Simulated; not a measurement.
The system is TiC (Fm-3m), space group Fm-3m.

Symmetry: Fm-3m, No. 225, cubic system. Conventional cell: a = 4.333 Å, b = 4.333 Å, c = 4.333 Å, α = 90.00°, β = 90.00°, γ = 90.00°. Nearest to Ti lie 6 C at 2.17 Å. C has 6 Ti at 2.17 Å nearest. Farther neighbours are not listed.

```cif
data_structure
_symmetry_space_group_name_H-M 'P 1'
_symmetry_Int_Tables_number 1
_cell_length_a 3.0636
_cell_length_b 3.0636
_cell_length_c 3.0636
_cell_angle_alpha 60.000
_cell_angle_beta 60.000
_cell_angle_gamma 60.000
_cell_volume 20.33
loop_
_atom_site_label
_atom_site_type_symbol
_atom_site_fract_x
_atom_site_fract_y
_atom_site_fract_z
_atom_site_occupancy
Ti1 Ti 0.00000 0.00000 0.00000 1
C2 C 0.50000 0.50000 0.50000 1
```

Computed with an electronic-structure code: DFT PBE, scalar-relativistic, plane waves, PAW; PAW set soft_1. Run with cutoff 420 eV, 12×12×12 k-mesh, Methfessel-Paxton occupations, smearing width 0.2 eV, 16×16×16 scattering mesh, 4×4×4 q-mesh, PAW set soft 1. The resistivity is not converged: the component that moves most changes by 19 % between the two finest meshes at 300 K.

Q: Predict the Eliashberg function α²F against phonon energy.

λ = 2∫α²F(ω)/ω dω weights soft modes most: the lower half of the spectrum holds 20 % of the area but 35 % of λ. Twice the integral of α²F/ω over this curve gives λ = 0.21, half of it from below 63.6 meV. The most distinct maxima of the Eliashberg function α²F (α²F) lie at 35.1 and 62.9 meV, the highest at 62.9 meV.

The Eliashberg function α²F has structure finer than the step of the table below, so its rows give means over 2.5 meV, whole bins alone (the curve runs from 0.347 to 88.6 meV). Peaks (meV: height): α²F 35.09: 0.244, 62.87: 0.68; α²F tr 35.09: 0.217, 62.87: 0.740.

The Eliashberg function α²F by phonon energy; means over each step:

| phonon energy (meV) | α²F | α²F tr |
| --- | --- | --- |
| 2.5 | 1.2e-5 | 0 |
| 5.0 | 2.3e-4 | 6.9e-5 |
| 7.5 | 0.00111 | 4.9e-4 |
| 10.0 | 0.00239 | 0.00171 |
| 12.5 | 0.00491 | 0.00457 |
| 15.0 | 0.00760 | 0.00807 |
| 17.5 | 0.0102 | 0.0117 |
| 20.0 | 0.0122 | 0.0144 |
| 22.5 | 0.0133 | 0.0157 |
| 25.0 | 0.0154 | 0.0187 |
| 27.5 | 0.0222 | 0.0273 |
| 30.0 | 0.0357 | 0.0433 |
| 32.5 | 0.0647 | 0.0727 |
| 35.0 | 0.148 | 0.137 |
| 37.5 | 0.0581 | 0.0549 |
| 40.0 | 0.0416 | 0.0339 |
| 42.5 | 0.0383 | 0.0363 |
| 45.0 | 0.0394 | 0.0307 |
| 47.5 | 0.0186 | 0.0142 |
| 50.0 | 0.00508 | 0.00498 |
| 52.5 | 7.5e-5 | 9.5e-5 |
| 55.0 | 0 | 0 |
| 57.5 | 0 | 0 |
| 60.0 | 0 | 0 |
| 62.5 | 0.333 | 0.364 |
| 65.0 | 0.487 | 0.516 |
| 67.5 | 0.224 | 0.234 |
| 70.0 | 0.161 | 0.185 |
| 72.5 | 0.156 | 0.173 |
| 75.0 | 0.0979 | 0.119 |
| 77.5 | 0.0831 | 0.108 |
| 80.0 | 0.0903 | 0.108 |
| 82.5 | 0.0393 | 0.0376 |
| 85.0 | 0.0121 | 0.0145 |

Cost of the run (DFPT phonons and electron-phonon coupling, PBE, TiC, 2 atoms, k-mesh 12×12×12, cutoff 420 eV, q-mesh 4×4×4, dense mesh 16×16×16): 83 s of wall time on 8 threads of AMD EPYC 9B14 (Zen 4), shared host.

[Logs are printed without paths, hosts, clocks, repeated set-up lines and the standing remarks that a program may print on its own settings, such as how far it seeks lower states.]

[Hosts, paths, dates, database ids (printed as entryN), source tags and the programs' standing remarks are cut or masked in the printed files.]
